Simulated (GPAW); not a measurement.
The F K edge of atom 2 in CaF2 (Fluorite, Fm-3m), with 4 Ca at 2.37 Å (tetrahedral, site symmetry -43m), was computed in 2 ways: excited-electron core hole (neutral cell) and full core hole (charged cell). Program and functional: GPAW, revPBE, Gaussian full width 0.9 eV up to 4 eV, rising linearly to 3.5 eV at 25 eV; cells of 18 atoms.

Each run is counted from its own lowest empty level or Fermi level and scaled to a mean of 1 over its first 20 eV.

| E (eV) | run 1 | run 2 |
| --- | --- | --- |
| -2.0 | 0.00 | 0.00 |
| -1.5 | 0.00 | 0.00 |
| -1.0 | 0.00 | 0.00 |
| -0.5 | 0.00 | 0.00 |
| 0.0 | 0.04 | 0.07 |
| 0.5 | 0.51 | 0.80 |
| 1.0 | 1.86 | 2.06 |
| 1.5 | 1.68 | 1.38 |
| 2.0 | 0.72 | 0.98 |
| 2.5 | 1.20 | 2.05 |
| 3.0 | 2.31 | 2.42 |
| 3.5 | 2.28 | 1.24 |
| 4.0 | 1.05 | 0.48 |
| 4.5 | 0.47 | 0.44 |
| 5.0 | 0.41 | 0.49 |
| 5.5 | 0.45 | 0.56 |
| 6.0 | 0.54 | 0.69 |
| 6.5 | 0.72 | 0.88 |
| 7.0 | 1.08 | 1.20 |
| 7.5 | 1.38 | 1.43 |
| 8.0 | 1.34 | 1.33 |
| 8.5 | 1.12 | 1.09 |
| 9.0 | 1.07 | 1.06 |
| 9.5 | 1.23 | 1.22 |
| 10.0 | 1.32 | 1.30 |
| 10.5 | 1.22 | 1.19 |
| 11.0 | 1.00 | 0.97 |
| 11.5 | 0.83 | 0.81 |
| 12.0 | 0.75 | 0.73 |
| 12.5 | 0.71 | 0.70 |
| 13.0 | 0.69 | 0.69 |
| 13.5 | 0.72 | 0.74 |
| 14.0 | 0.78 | 0.82 |
| 14.5 | 0.86 | 0.90 |
| 15.0 | 0.92 | 0.95 |
| 15.5 | 0.94 | 0.94 |
| 16.0 | 0.94 | 0.92 |
| 16.5 | 0.94 | 0.91 |
| 17.0 | 0.95 | 0.91 |
| 17.5 | 0.97 | 0.91 |
| 18.0 | 0.96 | 0.90 |
| 18.5 | 0.93 | 0.87 |
| 19.0 | 0.86 | 0.81 |
| 19.5 | 0.78 | 0.73 |
| 20.0 | 0.69 | 0.66 |
| 20.5 | 0.61 | 0.58 |
| 21.0 | 0.54 | 0.52 |
| 21.5 | 0.48 | 0.47 |
| 22.0 | 0.44 | 0.44 |
| 22.5 | 0.43 | 0.43 |
| 23.0 | 0.44 | 0.46 |
| 23.5 | 0.48 | 0.52 |
| 24.0 | 0.56 | 0.62 |
| 24.5 | 0.66 | 0.75 |
| 25.0 | 0.78 | 0.89 |
| 25.5 | 0.92 | 1.05 |
| 26.0 | 1.05 | 1.19 |
| 26.5 | 1.18 | 1.32 |
| 27.0 | 1.30 | 1.43 |
| 27.5 | 1.40 | 1.49 |
| 28.0 | 1.47 | 1.52 |
| 28.5 | 1.51 | 1.51 |
| 29.0 | 1.51 | 1.48 |
| 29.5 | 1.48 | 1.43 |

Q: Which run is which?

Run 1: excited-electron core hole (neutral cell) (area from −2 to 6 eV 6.6, main maxima 1.2 eV (2.11), 3.2 eV (2.53), 7.7 eV (1.41) and 10.0 eV (1.32)). Run 2: full core hole (charged cell) (area from −2 to 6 eV 6.6, main maxima 1.1 eV (2.09), 2.8 eV (2.51), 7.6 eV (1.44) and 10.0 eV (1.30)). 

Run times and hardware (GPAW, revPBE, CaF2, cutoff 500 eV), all on 4 MPI ranks of Arm Neoverse V2, shared host:

| run | atoms | k-mesh | spectrum's k-mesh | empty bands | core hole | wall time |
| --- | --- | --- | --- | --- | --- | --- |
| SCF | 3 | 8×8×8 | – | – | – | 4 s |
| core-level spectrum | 18 | 3×2×3 | 3×3×3 | 148 | FCH | 2.5 min |
| core-level spectrum | 18 | 3×2×3 | 3×3×3 | 148 | XCH | 2.8 min |

[Hosts, paths, dates, database ids (printed as entryN), source tags and the programs' standing remarks are cut or masked in the printed files.]

[Lists of maxima count a maximum above −3 eV only where it reaches 4 % of the highest in the window and stands out from its surroundings by 2 % of it (1.5 % where it reaches 55 %); shoulders and weaker maxima are passed over, and of the rest the first, up to two pre-edge ones and the few strongest are named.]
